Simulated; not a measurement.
# ZrO2 (P2_1/c): V_O (site 1), q = −1, part 2 of 2

Aim: the structure, spin and electronic states of V_O (site 1) in ZrO2 (P2_1/c) with charge −1. The model is a cell of 24 host atoms with 1 O taken out.

Plane-wave PAW DFT, r2SCAN; relaxation and single points of a defect supercell at fixed charge in a uniform background.

So far: Set-up; Relaxing the atoms, r2SCAN.

## (3) Levels and charges at this geometry

Level of this step: plane-wave PAW DFT, r2SCAN; single point of a charged defect supercell on the structure relaxed with r2SCAN; PAW set soft_1.

The relaxed structure is kept and the sampling changed to a 2×2×2 shifted mesh. This run also reports how far each state near the gap is spread, and the spin density at the nuclei.

The sampling is now a 2×2×2 shifted mesh.

The input, qm1_M1.point/input.yaml:

```yaml
crystal:
  checkpoint: "../qm1_M1.relax.run"
  host: checkpoint
total_charge: -1
basis:
  ecutwfc: 500
  xc_grid: 2
hamiltonian:
  xc: r2scan
  pseudopotentials: { kind: paw, paw: { folder: soft_1 } }
kpoints:
  mp_grid: { grid: [2, 2, 2], shift: [0.5, 0.5, 0.5] }
magnetization:
  spin_polarized: true
  initial_magnetization: 1
  spin_locking: { lock_magnetization: hard }
scf:
  occupations: { method: fermi_dirac, width: 0.01 }
  max_iter: 80
output:
  forces: true
  eigenvalues: true
  charged_corrections:
    epsilon: [[5.41, 0.0, 0.17], [0.0, 5.46, 0.0], [0.17, 0.0, 5.06]]
    static_epsilon: [[24.57, 0.0, 1.56], [0.0, 22.75, 0.0], [1.56, 0.0, 17.9]]
    defect_position: [0.470566, 0.373459, 0.695746]
  eigenstates: { localisation: true }
  populations: true
  efg: {}
checkpoint:
  read: "../qm1_M1.relax.run"
  write: "../qm1_M1.point.run"
  compress: false
  write_wavefunctions: false
  write_every: 100000
```

The run is started by

```console
$ dft run input.yaml --threads 4 --pin off --max-ram 7536MiB --backend cpu --events-out ev --progress --plain --runs-dir out
```

Numbers of over 12 decimals in the logs are rounded to 6 here.

Output:

```text
[...]
crystal.checkpoint: the structure is that of <dir>, a `relax` run, at its step 10: its result, under r2scan at a charge of -1 e; 23 atoms read, 0 with a starting moment; crystal.structure_sha256 for this input is
Zr: output.efg is read without spin–orbit coupling, which moves field gradients at and beside such atoms by some per cent and up to a factor of two; PAW files take it under magnetization.noncollinear and magnetization.spin_orbit
[...]
Crystal: 23 atoms, lattice volume = 283.190 Å³
Basis set: ecut = 500 eV, 7211 PW (Γ), exchange–correlation on 120×100×108 points (8 copies of the dense FFT grid, shifted against one another)
Bands: 117, of which v1, the nominal top of the filled ones, is band 94 counted from 1 (93 counted from 0)
Symmetry: 1 space group operations
[...]
k-points: 4 of 8 (time reversal used)
[...]
Stability of the state it starts from, as read at its close in the collinear treatment: not read, because the mixer in use, unlike msr1, does not test its closes by its own steps (another_mixer); its run was given moments
Starting moments: Σ|m| = 1 μB on 23 of 23 sites; this step starts from the density that it was given
[...]
SCF iter  13: F=-42119.569829 eV  HF=-42119.569829 eV  |F-HF|=8.15e-10  |Δ(HF+E_count)|=   1.23e-8  Δρ=9.94e-7 (↑9.94e-7 ↓9.72e-7)  dr2=5.97e-9  dr2_τ=1.12e-10  dr2_m=1.65e-10  M=1.000 μB ∫|m|=1.148 μB  ethr=1.75e-11  ⟨swp⟩=4.0  Hψ=2444  notcnv=0
SCF 1 converged in 13 iterations: F = -42119.569829 eV  dr2 = 5.97e-9
[...]
this state was not tested for a lower state beside it, because the mixer in use, unlike msr1, does not test its closes by its own steps (another_mixer; see scf.mixing.algorithm and scf.lower_state_search)
SCF converged after 13 iterations
Magnetization: 1.0000 μB (94.0000 up, 93.0000 down)
Absolute magnetization: 1.1585 μB (∫|ρ↑−ρ↓|, with the PAW one-centre terms)
[...]
Per-site moments (μB) at R_I (Å): [(0.054155, 0.857733), (0.00659372, 0.841035), (0.015835, 0.855910), [... 20 left out ...]
Free energy (F): -42119.569829 eV
[...]
Internal energy: -42119.569829 eV  (E = F + TS)
E sigma→0 (E₀):  -42119.569829 eV
Fermi energy:    13.851143 (↑ 13.877081, ↓ 13.460365) eV
[...]
--- Forces (eV/Å), atoms counted from 1 ---
  atom   1  Zr    -0.03001685     0.02516332     0.14944056
  atom   2  Zr     0.07464231     0.30226970     0.12048281
  [... 2 atoms left out ...]
  atom   5  Zr    -0.29917272    -0.04325866     0.27900160
  [... 1 atom left out ...]
  atom   7  Zr    -0.08827614     0.14051394    -0.02827270
  [... 2 atoms left out ...]
  atom  10  O     -0.00039122    -0.00650137     0.12857665
  atom  11  O      0.00236397    -0.06299914     0.14210417
  atom  12  O      0.11580426     0.20662506     0.12237203
  [... 4 atoms left out ...]
  atom  17  O     -0.02523375    -0.01489317    -0.15539929
  [... 2 atoms left out ...]
  atom  20  O      0.04845647    -0.06000929    -0.26572364
  atom  21  O     -0.07314781     0.18679773    -0.15911116
  [... 1 atom left out ...]
  atom  23  O     -0.23703142    -0.22742173    -0.03486456
  max |Σ_I F_I| component: 4.42e-4 eV/Å
--- PAW observables at the nuclei: V_zz in 10²¹ V/m², potentials from the cell's mean, atoms counted from 1 ---
  [... 2 lines on atoms farther from the defect left out ...]
  atom   2  Zr V_zz =    +8.159625   η = 0.9031   by run symmetry: allowed
            electrostatic potential = -5924.584635 V   contact ρ = 508394.984722 e/Å³   contact ρ_s (e/Å³): all electrons -0.145161, valence -0.132520
  [... 4 lines on atoms farther from the defect left out ...]
  atom   5  Zr V_zz =    +8.451323   η = 0.9694   by run symmetry: allowed
[...]
atom   7  Zr V_zz =    +8.389393   η = 0.7552   by run symmetry: allowed
[...]
atom  10  O  V_zz =    -1.338666   η = 0.5384   by run symmetry: allowed
[...]
atom  11  O  V_zz =    -1.843234   η = 0.5167   by run symmetry: allowed
[...]
atom  12  O  V_zz =    -1.636533   η = 0.5023   by run symmetry: allowed
[...]
atom  17  O  V_zz =    -1.585103   η = 0.8358   by run symmetry: allowed
[...]
atom  20  O  V_zz =    +0.894697   η = 0.6285   by run symmetry: allowed
[...]
atom  21  O  V_zz =    -1.481129   η = 0.2782   by run symmetry: allowed
[...]
atom  23  O  V_zz =    +1.974378   η = 0.8609   by run symmetry: allowed
[...]
F Makov-Payne    = n/a  (the rows are of the electrons' constant alone; dft place-levels tells what screens the charge)
[...]
--- Band table (eV; the first three rows and the last of 8) ---
[...]
[... further k-points left out ...]
--- Löwdin populations: 23 sites ---
  site symbol       q [e]    m [muB]
     0     Zr     10.5679     0.1473
     1     Zr     10.7493     0.0252
  [... 2 atoms left out ...]
     4     Zr     10.8642     0.4645
  [... 1 atom left out ...]
     6     Zr     10.7334    -0.0008
  [... 2 atoms left out ...]
     9      O      6.7101    -0.0016
    10      O      6.7184     0.0062
    11      O      6.7429     0.0012
  [... 4 atoms left out ...]
    16      O      6.7658    -0.0007
  [... 2 atoms left out ...]
    19      O      6.7194    -0.0003
    20      O      6.7233    -0.0070
  [... 1 atom left out ...]
    22      O      6.7052     0.0041
  spilling = 0.004680 (of n_electrons = 187.000000)
```

The job ended after 38 s (4 threads of Arm Neoverse V1, shared host; peak memory 1.3 GiB).

Under r2SCAN at a 2×2×2 shifted mesh the largest force component on this structure is 0.33 eV/Å, so it isn't at rest in these settings.

From eigenstates.tsv, first k-point; energies on the run's zero. The participation number counts the atoms that a state is spread over, of 23; bands count from 0.

```
spin  band  energy (eV)  occupation  participation  largest share on  share
down    87        8.901        1.00           12.1               O21   0.16
down    88        8.951        1.00           10.6               O23   0.20
down    89        9.088        1.00           13.0               O11   0.15
down    90        9.164        1.00            7.4                O9   0.27
down    91        9.400        1.00            9.6                O9   0.16
down    92       12.698        1.00            6.6               Zr2   0.22
down    93       14.025        0.00           12.6               Zr4   0.14
down    94       14.383        0.00           12.7               Zr3   0.17
down    95       14.449        0.00           13.5               Zr6   0.13
down    96       14.578        0.00           13.9               Zr2   0.14
down    97       14.804        0.00           13.1               Zr8   0.12
  up    88        8.937        1.00           10.6               O23   0.20
  up    89        9.077        1.00           13.0               O11   0.16
  up    90        9.152        1.00            7.4                O9   0.27
  up    91        9.384        1.00            9.6                O9   0.16
  up    92       12.520        1.00            7.0               Zr5   0.25
  up    93       13.480        1.00            8.1               Zr5   0.29
  up    94       14.297        0.00           12.7               Zr6   0.14
  up    95       14.367        0.00           14.5               Zr4   0.11
  up    96       14.484        0.00           14.1               Zr2   0.13
  up    97       14.631        0.00            9.7               Zr4   0.23
  up    98       14.757        0.00           11.9               Zr5   0.14
```

Under r2SCAN at the first k-point of a 2×2×2 shifted mesh, the highest filled state is spin up, spread over 8 of 23 atoms, and the lowest empty one, 0.54 eV above it, is spin down, spread over 13 of 23 atoms.

Valence electrons by atom (Löwdin), nearest atoms first, with the excess over far atoms of the same element, which can also hold differences between inequivalent host sites (the log counts sites from 0):

```
atom  distance from the centre (Å)  electrons  excess
 Zr5                          2.02     10.864   0.327
 Zr2                          2.09     10.749   0.212
 Zr7                          2.16     10.733   0.196
 O12                          2.49      6.743  -0.006
 O23                          2.52      6.705  -0.043
 O11                          2.77      6.718  -0.030
 O21                          2.77      6.723  -0.025
 O20                          2.87      6.719  -0.029
```

The largest moments in the atoms' spheres: Zr5 0.17, Zr1 0.05, Zr8 0.04, Zr4 0.03, O16 0.02, Zr6 0.02 μB.

Contact couplings A = (2/3) μ0 ge μB gN μN ρs / (2S h), for each element's most abundant magnetic isotope:

```
atom  isotope  distance from the centre (Å)  contact spin density (e/Å³)  A (MHz)
 Zr1     91Zr                          3.56                       -0.361     22.3
 Zr5     91Zr                          2.02                       -0.354     21.9
 O11      17O                          2.77                        0.116    -10.4
 Zr8     91Zr                          3.71                       -0.168     10.4
 Zr2     91Zr                          2.09                       -0.145      9.0
 O14      17O                          4.07                       0.0758     -6.8
 Zr4     91Zr                          3.77                       -0.110      6.8
 Zr3     91Zr                          3.75                       0.0940     -5.8
 O16      17O                          3.38                       0.0478     -4.3
 Zr6     91Zr                          3.98                      -0.0568      3.5
```

From the caveats of place-levels on the r2SCAN run of this state at a 2×2×2 shifted mesh, each cut to its opening words:

- charge −1 (1 μB): it parts from the run at its places by a charge that spreads by about 1.8 Å along one vector (1.1 Å or more is wide), by its potential at epsilon [[5.41, 0, [...]
- charge −1 (1 μB): the host's ions (past the first shell or, of a walk that freed a part, those that it held) aren't shown at rest: they stand up to 0.147 Å off their sites, 0.41 [...]
- charge −1 (1 μB): the far atoms show a dipole or second moment of the defect's charge, for which the correction takes or leaves out 0.08 eV: further moments aren't read, and the [...]
- charge −1 (1 μB): its displacements don't fall off away from the defect: farther atoms stand 0.035 Å off the host's places
- charge −1 (1 μB): flagged: stability check not made

## (4) Summary of results

```
charge                                                                 : −1
total moment                                                           : 1.00 μB, locked in the input
energy gained in the first finished relaxation of this state as set up : 0.69 eV, from the randomly displaced start
largest displacement from the ideal sites                              : 0.14 Å
atoms nearest to the centre                                            : Zr 2.02, Zr 2.09, Zr 2.16, O 2.49, O 2.52, O 2.77, O 2.77 Å
highest filled state at the first k-point                              : spin up, spread over 8 of 23 atoms
lowest empty state at the first k-point                                : 0.54 eV above it, spin down, spread over 13 of 23 atoms
```

**Reading.** At charge −1 the cell relaxes by 0.69 eV from its start (a figure that depends in part on that start) in its first finished relaxation; after the last one (r2SCAN) atoms stand up to 0.14 Å from the ideal sites; at the first k-point the highest filled state is spread over 8 of 23 atoms and the lowest empty one lies 0.54 eV above it. place-levels (r2SCAN) holds charge −1 at 1 μB, and puts (0/−1) at 4.23 eV above the valence top, with a gap of 4.21 eV. The energy fell by 0.693 eV from the randomly displaced start; against the sites as typed, O22 ends farthest off, by 0.14 Å, once the mean shift is taken out. Against a neutral run at the same places, place-levels reads the difference in charge as wide (1.81 Å where it is widest against the cell, wide from 1.10 Å); the carrier so read can be that of either run. What this leaves open: the images are only 6.8 Å apart; r2SCAN makes the gap too small and tends to spread out bound carriers; force components of up to 0.33 eV/Å remain in a run at the final settings.

[Logs are printed without paths, hosts, clocks, repeated set-up lines and the standing remarks that a program may print on its own settings, such as how far it seeks lower states.]

[Hosts, paths, dates, database ids (printed as entryN), source tags and the programs' standing remarks are cut or masked in the printed files.]

[A defect's name tells the site on which it was built; relaxed atoms can leave that site.]

[For some hosts the program warned that the k-mesh of the response run may be too coarse for force constants and the static dielectric constant; such warnings are not shown here.]
